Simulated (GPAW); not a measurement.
# TlCl (Fm-3m): G0W0 on several meshes in GPAW

How does the mesh move the gap of TlCl (Fm-3m)?

Method: LDA and many-body steps on it, plane waves, in GPAW 26.7.0.

### Step 1. Starting point

Symmetry: Fm-3m, No. 225, cubic system. The conventional cell has a = 6.439 Å, b = 6.439 Å, c = 6.439 Å, α = 90.00°, β = 90.00°, γ = 90.00°. Tl has 6 Cl at 3.22 Å nearest. Nearest to Cl lie 6 Tl at 3.22 Å. Farther neighbours and most contacts between anions are not listed.

Coordinates:

```cif
data_structure
_symmetry_space_group_name_H-M 'P 1'
_symmetry_Int_Tables_number 1
_cell_length_a 4.5531
_cell_length_b 4.5531
_cell_length_c 4.5531
_cell_angle_alpha 60.000
_cell_angle_beta 60.000
_cell_angle_gamma 60.000
_cell_volume 66.74
loop_
_atom_site_label
_atom_site_type_symbol
_atom_site_fract_x
_atom_site_fract_y
_atom_site_fract_z
_atom_site_occupancy
Tl1 Tl 0.00000 0.00000 0.00000 1
Cl2 Cl 0.50000 0.50000 0.50000 1
```

The cell and positions are those that the Materials Project relaxed with its own functionals (PBE, PBE+U or r2SCAN), kept fixed. This is not the form that TlCl usually takes at ambient conditions. Spin-orbit coupling is left out unless a step names it.

### Step 2. Empty states on the mesh, 4×4×4 mesh, 438 bands

This step: GPAW 26.7.0; DFT, LDA, plane waves, PAW.

The sums over transitions need many empty states on a uniform mesh; this step solves for them.

Contents of run.py:

```python
import json
import numpy as np
from gpaw.mpi import world
from gpaw import GPAW

calc = GPAW('gs.gpw').fixed_density(kpts={'size': (4, 4, 4), 'gamma': True},
    parallel={'domain': 1, 'band': 1},
    txt='nscf.txt')
calc.diagonalize_full_hamiltonian(nbands=438)
calc.write('full.gpw', mode='all')
res = {}
kpts = calc.get_ibz_k_points()
res['kpts'] = kpts
res['eigenvalues'] = [calc.get_eigenvalues(kpt=k) for k in range(len(kpts))]
res['n_electrons'] = calc.get_number_of_electrons()

if world.rank == 0:
    with open('result.json', 'w') as f:
        json.dump(res, f, default=lambda x: x.tolist())
```

The run is started by

```sh
$ mpirun -n 4 gpaw python run.py
```

Numbers of over 12 decimals in the logs are rounded to 6 here.

The program printed:

```text
Diagonalizing LCAO Hamiltonian
Converting LCAO to pw mode
convergence criteria:
- Maximum integral of absolute [eigenst]ate change: 4e-08 eV^2 / valence electron
maximum number of iterations: 100

SCF iterations
|iter     |     time |      energy | eigst |  dens |
|iter:   1|  |             | +1.10 |       |
|iter:   2|  |             | +0.41 |       |
|iter:   3|  |             | -0.73 |       |
[...]
|iter:  10|  |             | -5.99 |       |
|iter:  11|  |             | -6.83 |       |
|iter:  12|  |             | -7.45c|       |
SCF steps: 12
  __  _  _
 | _ |_)|_||  |
 |__||  | ||/\| - 26.7.0

Input parameters:
  mode=PW(ecut=450.000000),
  convergence={'density': 1e-06, 'bands': -3},
  gpts=array([24, 24, 24]),
  kpts=MonkhorstPack(size=(4, 4, 4), gamma=True),
  maxiter=100,
  nbands=17,
  occupations=Occupations(name='fermi-dirac', width=0.001, fixmagmom=False),
  parallel={'domain': 1, 'band': 1},
  xc=XC(name='LDA')
Matrix size: 1459x1459
# Writing to full.gpw (mode='all')
  [... matrices ...]

timing:  # [seconds]
  Total: 6.507  # ━━━━━━━━━━━━━━━━━━━━━━━━━━━━━━━━━━━━━━━━━━━━━━━━━━━━━━━━━━━
```

Elapsed: 9.8 s, on 4 MPI ranks of Arm Neoverse V2, shared host; peak memory 1.4 GiB.

This step gave:

```
gap                                                           : 2.129 eV
k of the valence top                                          : 0.5, 0.5, 0.5
k of the conduction bottom                                    : 0.5, 0.5, 0.5
least direct gap                                              : 2.129 eV
k points computed                                             : 8
lowest point of the top converged band, above the valence top : 191.1508 eV
```

On this mesh the gap is 2.129 eV.

### Step 3. 4×4×4

G0W0 replaces the xc potential by the self-energy, built once from these orbitals. Only a window of levels is corrected, while the sums run over the empty bands that the input names.

This step: G0W0 on LDA, plane waves, PAW.

Contents of run.py:

```python
import json
import numpy as np
from gpaw.mpi import world
from gpaw.response.g0w0 import G0W0

gw = G0W0('full.gpw',
    filename='gw',
    kpts=[0, 7],
    bands=(8, 12),
    ecut=60,
    nbands=70,
    integrate_gamma='WS',
    ppa=True)
gw.calculate()
res = {mode: {k: v for k, v in r.items() if k != 'sigma_eskwn'}
       for mode, r in gw.all_results.items()}

if world.rank == 0:
    with open('result.json', 'w') as f:
        json.dump(res, f, default=lambda x: x.tolist())
```

The run is started by

```sh
$ mpirun -n 4 gpaw python run.py
```

The program printed:

```text
Using integrator: PointIntegrator
FrequencyGridDescriptor(from 0.000+0.000j to 0.000+27.211j eV, 2 points)
Nonperiodic BCs:  [False False False]
Using integrator: PointIntegrator
FrequencyGridDescriptor(from 0.000+0.000j to 0.000+27.211j eV, 2 points)
Nonperiodic BCs:  [False False False]
  ___  _ _ _
 |   || | | |
 | | || | | |
 |__ ||_____|
 |___|

BZ k-points: Symmetries present (total): 48

  [... matrices ...]
64 k-points: 4 x 4 x 4 Monkhorst-Pack grid + [1/8,1/8,1/8]
8 k-points in the irreducible part of the Brillouin zone
       k-points in crystal coordinates                weights
   0:     0.00000000    0.00000000    0.00000000          1/64
   1:     0.25000000    0.25000000    0.00000000          6/64
   2:     0.25000000    0.25000000    0.25000000          8/64
   3:     0.50000000    0.25000000   -0.25000000          6/64
   4:     0.50000000    0.25000000    0.25000000         12/64
   5:     0.50000000    0.50000000    0.00000000          3/64
   6:     0.50000000    0.50000000    0.25000000         24/64
   7:     0.50000000    0.50000000    0.50000000          4/64

Distributing spins, k-points and bands (1 x 2 x 4) over 4 processes
Number of blocks: 1

Quasi particle states:
k-points (IBZ indices): [0, 7]
Band range: (8, 12)
  [... matrices ...]
Computational parameters:
Plane wave cut-off: 60 eV
Number of bands: 70
Coulomb cutoff: None
Broadening: 0.1 eV

fxc modes: GW
Kernel: RPA
Using Godby-Needs plasmon-pole approximation:
  Fitting energy: i*E0, E0 = 1.000 Hartree
Summing all q:

Calculating screened Coulomb potential
No Coulomb truncation
FrequencyGridDescriptor(from 0.000+0.000j to 0.000+27.211j eV, 2 points)
Removing empty qpoint cache files...

Calculating chi0 body with:
    Ground state adapter containing:
    Number of spins: 1
    Number of kpoints: 64
    Number of irreducible kpoints: 8
    Number of completely occupied states: 10
    Number of partially occupied states: 10
    Occupied states memory: 2.109375 M / cpu

    Linear response parametrization:
    q_c: [0.0, 0.0, 0.0]
    Number of frequency points: 2
    Planewave cutoff: 60.0
    Number of bands: 70
    Number of planewaves: 65
    Broadening (eta): 1e-06
    comm.size: 4
    kncomm.size: 4
    blockcomm.size: 1

    Memory estimate of potentially large arrays:
        chi0_wGG: 0.128937 M / cpu
Integrating chi0 body.

Symmetries of q_c:
    Direct symmetries (Uq -> q): 48
    Indirect symmetries (TUq -> q): 0
In total 48 allowed symmetries.

  [... matrices ...]
8 groups of equivalent kpoints. 87.5% reduction.

Integral kind: response function
Integrating chi0 head and wings.

Symmetries of q_c:
    Direct symmetries (Uq -> q): 48
    Indirect symmetries (TUq -> q): 0
In total 48 allowed symmetries.

  [... matrices ...]
8 groups of equivalent kpoints. 87.5% reduction.

Integral kind: response function wings

Calculating chi0 body with:
    Ground state adapter containing:
    Number of spins: 1
    Number of kpoints: 64
    Number of irreducible kpoints: 8
    Number of completely occupied states: 10
    Number of partially occupied states: 10
    Occupied states memory: 2.109375 M / cpu

    Linear response parametrization:
[... the further q-points ...]

Results:
f:      Occupation numbers
eps:     KS-eigenvalues [eV]
vxc:     KS vxc [eV]
exx:     Exact exchange [eV]
sigma:   Self-energies [eV]
dsigma:  Self-energy derivatives
Z:       Renormalization factors
qp:      QP-energies [eV]

k-point 0 (0): (0.000, 0.000, 0.000)                GW
band       f     eps     vxc     exx   sigma  dsigma       Z      qp
                                                                   GW
   8   1.000  -0.079 -16.021 -20.156   3.231  -0.299   0.770  -0.775
   9   1.000  -0.079 -16.021 -20.156   3.231  -0.299   0.770  -0.775
  10   0.000   8.441 -12.657  -7.216  -3.574  -0.224   0.817   9.966
  11   0.000   8.441 -12.657  -7.216  -3.574  -0.224   0.817   9.966

k-point 1 (7): (0.500, 0.500, 0.500)                GW
band       f     eps     vxc     exx   sigma  dsigma       Z      qp
                                                                   GW
   8   1.000   0.097 -16.684 -20.766   3.191  -0.293   0.773  -0.593
   9   1.000   1.751 -17.633 -19.859   1.850  -0.253   0.798   1.450
  10   0.000   3.879  -9.670  -5.773  -2.881  -0.196   0.836   4.728
  11   0.000   6.288 -10.945  -6.339  -3.126  -0.205   0.830   7.516
```

It took 14 s on 4 MPI ranks; peak memory 1.1 GiB; 56 s of CPU time.

This step gave:

* G0W0 gap on the points computed: 3.278 eV
* least direct G0W0 gap on the computed points: 3.278 eV
* Z at the valence top: 0.7982
* Z at the conduction bottom: 0.8359
* starting gap on the mesh: 2.129 eV
* k of the valence top: 0.5, 0.5, 0.5
* k of the conduction bottom: 0.5, 0.5, 0.5

The gap on the mesh goes from 2.13 eV to 3.28 eV, a correction of +1.15 eV.

### Step 4. Empty states on the mesh, 6×6×6 mesh, 80 bands

This step: DFT, LDA, plane waves, PAW.

Contents of run.py:

```python
import json
import numpy as np
from gpaw.mpi import world
from gpaw import GPAW

calc = GPAW('gs.gpw').fixed_density(kpts={'size': (6, 6, 6), 'gamma': True},
    nbands=93,
    convergence={'bands': 80},
    txt='nscf.txt')
calc.write('full.gpw', mode='all')
res = {}
kpts = calc.get_ibz_k_points()
res['kpts'] = kpts
res['eigenvalues'] = [calc.get_eigenvalues(kpt=k) for k in range(len(kpts))]
res['n_electrons'] = calc.get_number_of_electrons()

if world.rank == 0:
    with open('result.json', 'w') as f:
        json.dump(res, f, default=lambda x: x.tolist())
```

The run is started by

```sh
$ mpirun -n 4 gpaw python run.py
```

The program printed:

```text
Diagonalizing LCAO Hamiltonian
Converting LCAO to pw mode
convergence criteria:
- Maximum integral of absolute [eigenst]ate change: 4e-08 eV^2 / valence electron
maximum number of iterations: 100

SCF iterations
|iter     |     time |      energy | eigst |  dens |
|iter:   1|  |             | +4.02 |       |
|iter:   2|  |             | +2.83 |       |
|iter:   3|  |             | +1.72 |       |
[...]
|iter:  14|  |             | -6.82 |       |
|iter:  15|  |             | -7.30 |       |
|iter:  16|  |             | -7.70c|       |
SCF steps: 16
  __  _  _
 | _ |_)|_||  |
 |__||  | ||/\| - 26.7.0

Input parameters:
  mode=PW(ecut=450.000000),
  convergence={'bands': 80},
  gpts=array([24, 24, 24]),
  kpts=MonkhorstPack(size=(6, 6, 6), gamma=True),
  maxiter=100,
  nbands=93,
  occupations=Occupations(name='fermi-dirac', width=0.001, fixmagmom=False),
  parallel={},
  xc=XC(name='LDA')
# Writing to full.gpw (mode='all')
  [... matrices ...]

timing:  # [seconds]
  Total: 0.031  # ━━━━━━━━━━━━━━━━━━━━━━━━━━━━━━━━━━━━━━━━━━━━━━━━━━━━━━━━━━━
```

Elapsed: 17 s, on 4 MPI ranks; peak memory 0.72 GiB.

This step gave:

* gap: 2.129 eV
* k of the valence top: 0.5, 0.5, 0.5
* k of the conduction bottom: 0.5, 0.5, 0.5
* least direct gap: 2.129 eV
* k points computed: 16
* lowest point of the top converged band, above the valence top: 54.5780 eV

On this mesh the gap is 2.129 eV.

### Step 5. 6×6×6

This step: G0W0 on LDA, plane waves, PAW.

Contents of run.py:

```python
import json
import numpy as np
from gpaw.mpi import world
from gpaw.response.g0w0 import G0W0

gw = G0W0('full.gpw',
    filename='gw',
    kpts=[0, 15],
    bands=(8, 12),
    ecut=60,
    nbands=70,
    integrate_gamma='WS',
    ppa=True)
gw.calculate()
res = {mode: {k: v for k, v in r.items() if k != 'sigma_eskwn'}
       for mode, r in gw.all_results.items()}

if world.rank == 0:
    with open('result.json', 'w') as f:
        json.dump(res, f, default=lambda x: x.tolist())
```

The run is started by

```sh
$ mpirun -n 4 gpaw python run.py
```

The program printed:

```text
Using integrator: PointIntegrator
FrequencyGridDescriptor(from 0.000+0.000j to 0.000+27.211j eV, 2 points)
Nonperiodic BCs:  [False False False]
Using integrator: PointIntegrator
FrequencyGridDescriptor(from 0.000+0.000j to 0.000+27.211j eV, 2 points)
Nonperiodic BCs:  [False False False]
  ___  _ _ _
 |   || | | |
 | | || | | |
 |__ ||_____|
 |___|

BZ k-points: Symmetries present (total): 48

  [... matrices ...]
216 k-points: 6 x 6 x 6 Monkhorst-Pack grid + [1/12,1/12,1/12]
16 k-points in the irreducible part of the Brillouin zone
       k-points in crystal coordinates                weights
   0:     0.00000000    0.00000000    0.00000000          1/216
   1:     0.16666667    0.16666667    0.00000000          6/216
   2:     0.16666667    0.16666667    0.16666667          8/216
[...]
9:     0.50000000    0.33333333   -0.16666667         12/216
          ...
  15:     0.50000000    0.50000000    0.50000000          4/216

Distributing spins, k-points and bands (1 x 2 x 4) over 4 processes
Number of blocks: 1

Quasi particle states:
k-points (IBZ indices): [0, 15]
Band range: (8, 12)
  [... matrices ...]
Computational parameters:
Plane wave cut-off: 60 eV
Number of bands: 70
Coulomb cutoff: None
Broadening: 0.1 eV

fxc modes: GW
Kernel: RPA
Using Godby-Needs plasmon-pole approximation:
  Fitting energy: i*E0, E0 = 1.000 Hartree
Summing all q:

Calculating screened Coulomb potential
No Coulomb truncation
FrequencyGridDescriptor(from 0.000+0.000j to 0.000+27.211j eV, 2 points)
Removing empty qpoint cache files...

Calculating chi0 body with:
    Ground state adapter containing:
    Number of spins: 1
    Number of kpoints: 216
    Number of irreducible kpoints: 16
    Number of completely occupied states: 10
[...]
Number of frequency points: 2
    Planewave cutoff: 60.0
    Number of bands: 70
    Number of planewaves: 65
    Broadening (eta): 1e-06
    comm.size: 4
    kncomm.size: 4
    blockcomm.size: 1

    Memory estimate of potentially large arrays:
        chi0_wGG: 0.128937 M / cpu
Integrating chi0 body.

Symmetries of q_c:
    Direct symmetries (Uq -> q): 48
    Indirect symmetries (TUq -> q): 0
In total 48 allowed symmetries.

  [... matrices ...]
16 groups of equivalent kpoints. 92.592593% reduction.

Integral kind: response function
Integrating chi0 head and wings.

Symmetries of q_c:
    Direct symmetries (Uq -> q): 48
    Indirect symmetries (TUq -> q): 0
In total 48 allowed symmetries.

  [... matrices ...]
16 groups of equivalent kpoints. 92.592593% reduction.

Integral kind: response function wings

Calculating chi0 body with:
    Ground state adapter containing:
    Number of spins: 1
    Number of kpoints: 216
    Number of irreducible kpoints: 16
    Number of completely occupied states: 10
    Number of partially occupied states: 10
[... the further q-points ...]

Results:
f:      Occupation numbers
eps:     KS-eigenvalues [eV]
vxc:     KS vxc [eV]
exx:     Exact exchange [eV]
sigma:   Self-energies [eV]
dsigma:  Self-energy derivatives
Z:       Renormalization factors
qp:      QP-energies [eV]

k-point 0 (0): (0.000, 0.000, 0.000)                GW
band       f     eps     vxc     exx   sigma  dsigma       Z      qp
                                                                   GW
   8   1.000  -0.079 -16.021 -20.155   3.224  -0.297   0.771  -0.780
   9   1.000  -0.079 -16.021 -20.155   3.224  -0.297   0.771  -0.780
  10   0.000   8.441 -12.657  -7.217  -3.570  -0.236   0.809   9.954
[...]
k-point 1 (15): (0.500, 0.500, 0.500)                GW
band       f     eps     vxc     exx   sigma  dsigma       Z      qp
                                                                   GW
[...]
10   0.000   3.879  -9.670  -5.802  -2.848  -0.194   0.838   4.734
  11   0.000   6.288 -10.945  -6.346  -3.109  -0.203   0.831   7.525
```

Run time: 57 s. Hardware: 4 MPI ranks; peak memory 1.6 GiB.

Numbers from this step:

| Item | Value |
| --- | --- |
| G0W0 gap on the points computed | 3.285 eV |
| least direct G0W0 gap on the computed points | 3.285 eV |
| Z at the valence top | 0.7996 |
| Z at the conduction bottom | 0.8375 |
| starting gap on the mesh | 2.129 eV |
| k of the valence top | 0.5, 0.5, 0.5 |
| k of the conduction bottom | 0.5, 0.5, 0.5 |

Against G0W0 in GPAW (4×4×4 mesh, 70 bands, screening to 60 eV, Godby-Needs plasmon pole), the gap moves by +0.007 eV.

### Step 6. Side by side

Times are wall times on 4 MPI ranks of Arm Neoverse V2, shared host, good to a factor of about two.

```
  run   mesh  bands  screening cutoff (eV)  DFT gap (eV)  gap on the mesh (eV)  direct (eV)  time
4×4×4  4×4×4     70                     60         2.129                 3.278        3.278  14 s
6×6×6  6×6×6     70                     60         2.129                 3.285        3.285  57 s
```

### Step 7. Summary of results

| Property | Result |
| --- | --- |
| 4×4×4 | 3.278 eV |
| 6×6×6 | 3.285 eV |
| known limits | not at the basis limit; no spin-orbit coupling |

In words: 6×6×6: +0.007 eV against 4×4×4. Bands and cutoff are finite, so the gap is not at the basis limit. The miss can reach some tenths of an eV and take either sign; the mesh is an error of its own. These stock PAW sets were not made for GW. In the G0W0 runs levels were corrected at 2 k points alone, so a gap called «on the mesh» is the least over those, and an edge elsewhere would be missed. Where an edge is built on 6p states of lead, bismuth or thallium, scalar-relativistic gaps usually stand too wide, by a few tenths to over one eV. The many-body steps are scalar-relativistic: spin-orbit coupling is not in them.

[Paths, hosts, dates, memory and timing lines, banners, echoed tables and standing remarks are left out of the program output.]

[Logs are printed without paths, hosts, clocks, repeated set-up lines and the standing remarks that a program may print on its own settings, such as how far it seeks lower states.]

[Runs of the session that timed out or met a known fault of the program may be left out.]

[Hosts, paths, dates, database ids (printed as entryN), source tags and the programs' standing remarks are cut or masked in the printed files.]
